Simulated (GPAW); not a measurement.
# Bands by layer and vacuum level of bilayer T-CdCl2, part 3 of 4

Aim: the bands that angle-resolved photoemission would see on bilayer T-CdCl2, and the vacuum level. Spin–orbit coupling is left out of the bands unless a step names it.

GPAW 26.7.0; DFT, PBEsol, PAW datasets of GPAW, plane waves, scalar-relativistic.

So far, gap on the k-mesh (eV): step 2 (the crystal that the slab is cut from) 3.26.

**4. Bands by layer**

The main run: bands along the zone's path, each state's share in the top and middle regions, the DOS and the planar potential.

Input file run.py:

```python
import json
import numpy as np
from ase import Atoms
from ase.parallel import paropen
from gpaw import GPAW, PW, FermiDirac, Mixer, MixerDif, setup_paths

setup_paths.insert(0, '.')
atoms = Atoms(['Cl', 'Cd', 'Cl', 'Cl', 'Cd', 'Cl'],
              cell=[[3.85, 0.0, 0.0], [-1.925, 3.334198, 0.0], [0.0, 0.0, 23.73]],
              scaled_positions=[[-0.0, 0.0, 0.682076], [0.333333, 0.666667, 0.622656], [0.666667, 0.333333, 0.563541], [0.333333, 0.666667, 0.436459], [0.666667, 0.333333, 0.377344], [0.0, -0.0, 0.317924]],
              pbc=(True, True, True))
params = dict(mode=PW(420),
              xc='PBEsol',
              kpts={'size': (12, 12, 1), 'gamma': True},
              occupations=FermiDirac(0.02),
              nbands=-10,
              maxiter=200,
              txt='gs.txt',
              mixer=Mixer(0.05, 8, 80))
atoms.calc = calc = GPAW(**params)
atoms.get_potential_energy()
ef = calc.get_fermi_level()
nk, ns = len(calc.get_ibz_k_points()), calc.get_number_of_spins()
out = dict(free=atoms.get_potential_energy(force_consistent=True), ef=ef, nel=calc.get_number_of_electrons(), cell=atoms.cell[:], frac=atoms.get_scaled_positions(wrap=False),
           eig=[[calc.get_eigenvalues(k, s) for k in range(nk)] for s in range(ns)], forces=atoms.get_forces(apply_constraint=False))
out['v'] = calc.get_electrostatic_potential().mean(axis=(0, 1))
out['site_potential'] = calc.get_atomic_electrostatic_potentials()
dos = calc.dos(shift_fermi_level=False)
e = ef + np.arange(-30, 12, 0.05)
out['e'], out['dos'] = e - ef, dos.raw_dos(e, width=0.12)
kpts = [[0.333333, 0.333333, 0.0], [0.316667, 0.316667, 0.0], [0.3, 0.3, 0.0], [0.283333, 0.283333, 0.0], ..., [0.35, 0.3, 0.0]]  # list cut here
bands = calc.fixed_density(kpts=kpts, symmetry='off', txt='bands.txt', convergence={'bands': -2})
out['band_e'] = [[bands.get_eigenvalues(k, s) for k in range(len(kpts))] for s in range(ns)]
bands.write('bands.gpw', mode='all')
with paropen('out.json', 'w') as f:
    json.dump(out, f, default=lambda a: a.tolist())
```

Command:

```bash
> gpaw-setup -f PBEsol Cl > setup.log
> gpaw-setup -f PBEsol Cd > setup.log
> OMP_NUM_THREADS=1 mpirun -n 4 gpaw python run.py > run.log
```

Numbers of over 12 decimals in the logs are rounded to 6 here.

Log:

```text
__  _  _
 | _ |_)|_||  |
 |__||  | ||/\| - 26.7.0

units:  Angstrom and eV
cores:  4
OpenMP: True

Versions:

Paths:

Git-hashes:

OMP_NUM_THREADS: 1

Environment variables:
  GPAW_CPUPY:          False
  GPAW_DEBUG:          False
  GPAW_MPI_BACKEND:    cgpaw
  GPAW_MPI_OPTIONS:    None
  GPAW_NO_C_EXTENSION: False
  GPAW_NO_GPU_MPI:     False
  GPAW_TRACE:          False
  GPAW_USE_GPUS:       False

Input parameters:
  mode=PW(ecut=420.0),
  kpts=MonkhorstPack(size=(12, 12, 1), gamma=True),
  maxiter=200,
  mixer=Pulay(name='pulay', nmaxold=8, beta=0.05, weight=80, sigma=0.015, g_ss=None),
  nbands=-10,
  occupations=Occupations(name='fermi-dirac', width=0.02, fixmagmom=False),
  xc=XC(name='PBEsol')

Diagonalizing LCAO Hamiltonian
Converting LCAO to pw mode

       Cl
         Cd

             Cl

         Cl

             Cd

       Cl

Atoms  # Å, Bohr magnetons
|   | symbol |         x |        y |         z |    initial magnetic moments |
|---|--------|-----------|----------|-----------|-----------------------------|
| 0 |     Cl |  0.000000 | 0.000000 | 16.185663 | ( 0.0000,  0.0000,  0.0000) |
| 1 |     Cd | -0.000002 | 2.222800 | 14.775627 | ( 0.0000,  0.0000,  0.0000) |
| 2 |     Cl |  1.925002 | 1.111398 | 13.372828 | ( 0.0000,  0.0000,  0.0000) |
| 3 |     Cl | -0.000002 | 2.222800 | 10.357172 | ( 0.0000,  0.0000,  0.0000) |
| 4 |     Cd |  1.925002 | 1.111398 |  8.954373 | ( 0.0000,  0.0000,  0.0000) |
| 5 |     Cl |  0.000000 | 0.000000 |  7.544337 | ( 0.0000,  0.0000,  0.0000) |

Unit cell  # Å
| periodic |         x |        y |         z |   lengths |     angles |
|----------|-----------|----------|-----------|-----------|------------|
|      yes |  3.850000 | 0.000000 |  0.000000 |  3.850000 |  90.000000 |
|      yes | -1.925000 | 3.334198 |  0.000000 |  3.850000 |  90.000000 |
|      yes |  0.000000 | 0.000000 | 23.730000 | 23.730000 | 119.999999 |

Number of symmetries: 2
Symmetry operations  # r_c * U_cc + t_c -> r_c
|   | kind |            matrix            |
|---|------|------------------------------|
| 0 |  E   |  1, 0, 0,  0, 1, 0,  0, 0, 1 |
| 1 |  i   | -1, 0, 0,  0,-1, 0,  0, 0,-1 |

BZ-sampling:
  Number of BZ points: 144
  Number of IBZ points: 74

  Monkhorst-Pack size: [12, 12, 1]
  Monkhorst-Pack shift: [0.041667, 0.041667, 0.0]

K-points  # in reciprocal-cell coordinates
|     |                                coordinates |     weight |
|-----|--------------------------------------------|------------|
|   0 | ( -0.00000000,  -0.00000000,   0.00000000) | 0.00694444 |
|   1 | ( -0.00000000,   0.08333333,   0.00000000) | 0.01388889 |
|   2 | ( -0.00000000,   0.16666667,   0.00000000) | 0.01388889 |
|   3 | ( -0.00000000,   0.25000000,   0.00000000) | 0.01388889 |
|   4 | ( -0.00000000,   0.33333333,   0.00000000) | 0.01388889 |
|   5 | ( -0.00000000,   0.41666667,   0.00000000) | 0.01388889 |
|   6 | ( -0.00000000,   0.50000000,   0.00000000) | 0.00694444 |
|   7 | (  0.08333333,  -0.41666667,   0.00000000) | 0.01388889 |
|   8 | (  0.08333333,  -0.33333333,   0.00000000) | 0.01388889 |
|   9 | (  0.08333333,  -0.25000000,   0.00000000) | 0.01388889 |
| ... |                                            |            |
|  73 | (  0.50000000,   0.50000000,   0.00000000) | 0.00694444 |

Plane wave coefficients: 6003
Cutoff: 420.0 eV

Spin-components: 1 (collinear spins)
Bands:           36
Projectors:      32
Spin-degeneracy: 2
Datatype:        complex128

  Storage: CPU
  Wave functions: 254_507_904 bytes (63_626_976 per core)
  Projectors: 183_811_264 bytes (45_952_816 per core)

Parallelization:
  kpt:    4
  domain: 1
  band:   1

Density:
  Valence electrons: 52.0
  Components: 1
  Grid points: [ 20  20 120]
  Charge: 0.0  # |e|

Potential:
  Grid points: [ 20  20 120]

species:
  Cl:
    name:    Chlorine
    Z:       17.0
    valence: 7
    core:    10
    charge:  0.0  # [|e|]
    compensation charges:
      type: gauss
      rc: 0.25  # [Å]
      lmax: 2
    cutoffs:
      filter: 1.40  # [Å]
      core: 1.49  # [Å]
    projectors
    | kind |    occ | energy [eV] | rcut [Å] |
    |------|--------|-------------|----------|
    |   3s |  2.000 |     -20.615 |    0.794 |
    |   3p |  5.000 |      -8.561 |    0.794 |
    |    s |        |       6.597 |    0.794 |
    |    p |        |      18.651 |    0.794 |
    |    d |        |       0.000 |    0.794 |

    Using partial waves for Cl as LCAO basis

  Cd:
    name:    Cadmium
    Z:       48.0
    valence: 12
    core:    36
    charge:  0.0  # [|e|]
    compensation charges:
      type: gauss
      rc: 0.38  # [Å]
      lmax: 2
    cutoffs:
      filter: 2.12  # [Å]
      core: 2.62  # [Å]
    projectors
    | kind |    occ | energy [eV] | rcut [Å] |
    |------|--------|-------------|----------|
    |   5s |  2.000 |      -5.696 |    1.191 |
    |   5p |  0.000 |      -1.145 |    1.228 |
    |   4d | 10.000 |     -11.735 |    1.164 |
    |    s |        |      21.516 |    1.191 |
    |    p |        |      26.066 |    1.228 |
    |    d |        |      15.476 |    1.164 |

    Using partial waves for Cd as LCAO basis

Reference energy: -354349.037457  # eV

eigensolver:
  PPCG
  Converge bands: occupied
  niter=2

density mixing:
  Pulay-Mixer
  Linear mixing parameters: 0.05
  Old densities: 8
  Fourier metric: weight=80, sigma=0.015

occupation numbers:
  Fermi-Dirac:
    width: 0.0200  # eV

poisson solver:
  ecut: 3360.0  # eV

xc functional:
  name: PBEsol with 2 nearest neighbor stencil

Initialization done in: 4.409 s

convergence criteria:
- Maximum [total energy] change in last 3 cyles: 0.0005 eV / valence electron
- Maximum integral of absolute [dens]ity change: 0.0001 electrons / valence electron
- Maximum integral of absolute [eigenst]ate change: 4e-08 eV^2 / valence electron
maximum number of iterations: 200

SCF iterations
|iter     |     time |      energy | eigst |  dens |
|---------|----------|-------------|-------|-------|
|iter:   1|       0s |  -18.043618 | -0.52 |       |
|iter:   2|       4s |  -17.816091 | -1.81 | -1.22 |
|iter:   3|       7s |  -17.033014 | -1.46 | -1.26 |
|iter:   4|      10s |  -16.992208 | -1.90 | -1.53 |
|iter:   5|      14s |  -16.935199 | -2.27 | -1.62 |
|iter:   6|      17s |  -16.961708 | -2.97 | -2.16 |
|iter:   7|      20s |  -16.924478 | -2.54 | -1.98 |
|iter:   8|      24s |  -16.924525 | -4.23 | -2.69 |
|iter:   9|      27s |  -16.925501c| -3.56 | -2.76 |
|iter:  10|      30s |  -16.924700c| -4.84 | -2.75 |
|iter:  11|      33s |  -16.924315c| -4.26 | -2.94 |
|iter:  12|      36s |  -16.924252c| -5.71 | -3.33 |
|iter:  13|      40s |  -16.924246c| -6.31 | -3.62 |
|iter:  14|      43s |  -16.924244c| -6.67 | -3.73 |
|iter:  15|      46s |  -16.924244c| -6.77 | -4.16c|
|iter:  16|      49s |  -16.924244c| -7.21 | -4.33c|
|iter:  17|      53s |  -16.924244c| -8.05c| -4.31c|

Converged in 17 steps
SCF loop duration: 55.536 s (3.267 s/step)
Energy contributions relative to reference atoms: (reference = -354349.037457)

Energy contributions:
  Kinetic:          44.590706
  Coulomb:         -40.535042
  Zero:              0.177469
  External:          0.000000
  Xc:              -21.157378
  Entropy:          -0.000000
  Spinorbit:         0.000000
  ----------------------------
  Free energy:     -16.924244
  Extrapolated:    -16.924244

dipole moment: (-14.428195, -24.990368, -0.000056)  # |e|*Ang

Fermi level: -1.338
Eigenvalues  # (at kpt = [-0.000, -0.000, 0.000])
| band index |      eig [eV] | occ [0-2] |
|------------|---------------|-----------|
|          0 |       -17.117 |     2.000 |
|        ... |               |           |
|         18 |        -4.135 |     2.000 |
|         19 |        -4.076 |     2.000 |
|         20 |        -4.076 |     2.000 |
|         21 |        -3.830 |     2.000 |
|         22 |        -3.496 |     2.000 |
|         23 |        -3.496 |     2.000 |
|         24 |        -3.447 |     2.000 |
|         25 |        -3.447 |     2.000 |
|         26 |         0.294 |     0.000 |
|         27 |         0.827 |     0.000 |
|         28 |         2.612 |     0.000 |
|         29 |         2.639 |     0.000 |
|         30 |         4.125 |     0.000 |
|         31 |         4.358 |     0.000 |
|         32 |         5.135 |     0.000 |
|         33 |         5.553 |     0.000 |
|        ... |               |           |
|         35 |         5.698 |     0.000 |

Gap: 3.741 eV
Transition (v -> c):
  (s=0, k=0, n=25, [-0.00, -0.00, 0.00]) -> (s=0, k=0, n=26, [-0.00, -0.00, 0.00])
No difference between direct/indirect transitions

Forces  # eV/Ang
|        x |        y |        z |
|----------|----------|----------|
|  0.00001 |  0.00002 |  0.00589 |  # Cl   0
| -0.00000 |  0.00000 |  0.02640 |  # Cd   1
| -0.00001 |  0.00001 |  0.00910 |  # Cl   2
|  0.00001 | -0.00001 | -0.00910 |  # Cl   3
|  0.00000 | -0.00000 | -0.02640 |  # Cd   4
| -0.00001 | -0.00002 | -0.00589 |  # Cl   5

Force computation time: 0.349  # s

timing:  # [seconds]
  Total:  189.731  # ━━━━━━━━━━━━━━━━━━━━━━━━━━━━━━━━━━━━━━━━━━━━━━━━━━━━━━━━
  Init:     3.992  # ━
  SCF:     55.536  # ━━━━━━━━━━━━━━━━╸
  Forces:   0.349  #

Max RSS: 423.348  # MiB
```

It took 3.2 min on 4 MPI ranks of AMD EPYC 7R13 (Zen 3), shared host; 13 min of CPU time.

Numbers from this step:

- Fermi energy: -1.338 eV
- upper vacuum level less the lowest empty level (Kohn–Sham affinity): 4.193 eV

A(k,E), total over k along the path and E. Zero: valence-band maximum.

Ten even steps from '_' (0.0 eV⁻¹) to '@' (8.6 eV⁻¹), each cell a mean:
```
------====----..____________________......________..--------
______________----..__________..------::::--------::..______
__________________::::::..::::::..__________________________
______________________::::::..______________________________
____________________________________________________________
____________________________________________________________
____________________________________________________________
____________________________________________________________
____________________________________________________________
____________________________________________________________
____..............::::==++==--::::::::::::----::::::....____
%%##**********##%%%%%%******%%##++++====++======++**##**####
______..--======++##@@@@@@@@@@%%%%##==::::..________________
__..--==--::--****--__________::==--++****####****====::..__
**++====++++++..__________________::--..____....::--==++**##
**++++==--..________..::::::..________::==--..__....::====++
________..::--==----::::::::::----==--::..::------::..______
======----::__________________________::----==========--====
____________________________________________________________
____________________________________________________________
____________________________________________________________
____________________________________________________________
```
Columns: k along the path (Å⁻¹) from 0 to 2.57; rows upwards: E (eV) from -5.59 to 5.47.

A(k,E), top over k along the path and E. Zero: valence-band maximum.

Ten even steps from '0' (0.00 eV⁻¹) to '9' (2.34 eV⁻¹), each cell a mean:
```
444554410000000000111100023444
000000133200000244323444431000
000000000232223210000000000000
000000000012221000000000000000
000000000000000000000000000000
000000000000000000000000000000
000000000000000000000000000000
000000000000000000000000000000
000000000000000000000000000000
000000000000000000000000000000
001111111224543222222322221100
876666778887678755555555667788
000134455899999998522100000000
013432376200000243566777644210
754456510000000002420011244677
665421000012221000024311123456
000012344332223344321234421000
544432100000000000023355544445
000000000000000000000000000000
000000000000000000000000000000
000000000000000000000000000000
000000000000000000000011110000
```
Columns: k along the path (Å⁻¹) from 0 to 2.57; rows upwards: E (eV) from -5.59 to 5.47.

A(k,E), middle over k along the path and E. Zero: valence-band maximum.

Ten even steps from '_' (0.00 eV⁻¹) to '@' (3.65 eV⁻¹), each cell a mean:
```
::::::::::::::________________________..__________....::::::
______________::::..__________..::::::....::::::::..________
__________________..............____________________________
______________________......________________________________
____________________________________________________________
____________________________________________________________
____________________________________________________________
____________________________________________________________
____________________________________________________________
____________________________________________________________
____..............::::==++==--::::::::::------::::::....____
####**********##%%%%%%******%%##++++============++++****####
______..::========##@@@@@@@@@@%%####==::....________________
__..::==--..::****--..________::==--++**********++==--::..__
**==----==++==::__________________::--..____....::--==++****
++++++==--..__________......__________::--::..____..::======
__________..::--::::::::::::::::::--::......------::..______
--------::..__________________________..::::----------------
____________________________________________________________
____________________________________________________________
____________________________________________________________
____________________________________________________________
```
Columns: k along the path (Å⁻¹) from 0 to 2.57; rows upwards: E (eV) from -5.59 to 5.47.

(Part 3 of 4 ends here.)

[Logs are printed without paths, hosts, clocks, repeated set-up lines and the standing remarks that a program may print on its own settings, such as how far it seeks lower states.]

[Hosts, paths, dates, database ids (printed as entryN), source tags and the programs' standing remarks are cut or masked in the printed files.]

[Maps of the electrostatic potential energy from the unnamed code leave out the sawtooth potential of an applied field or a dipole correction, so their vacuum need not be flat; work functions include it.]
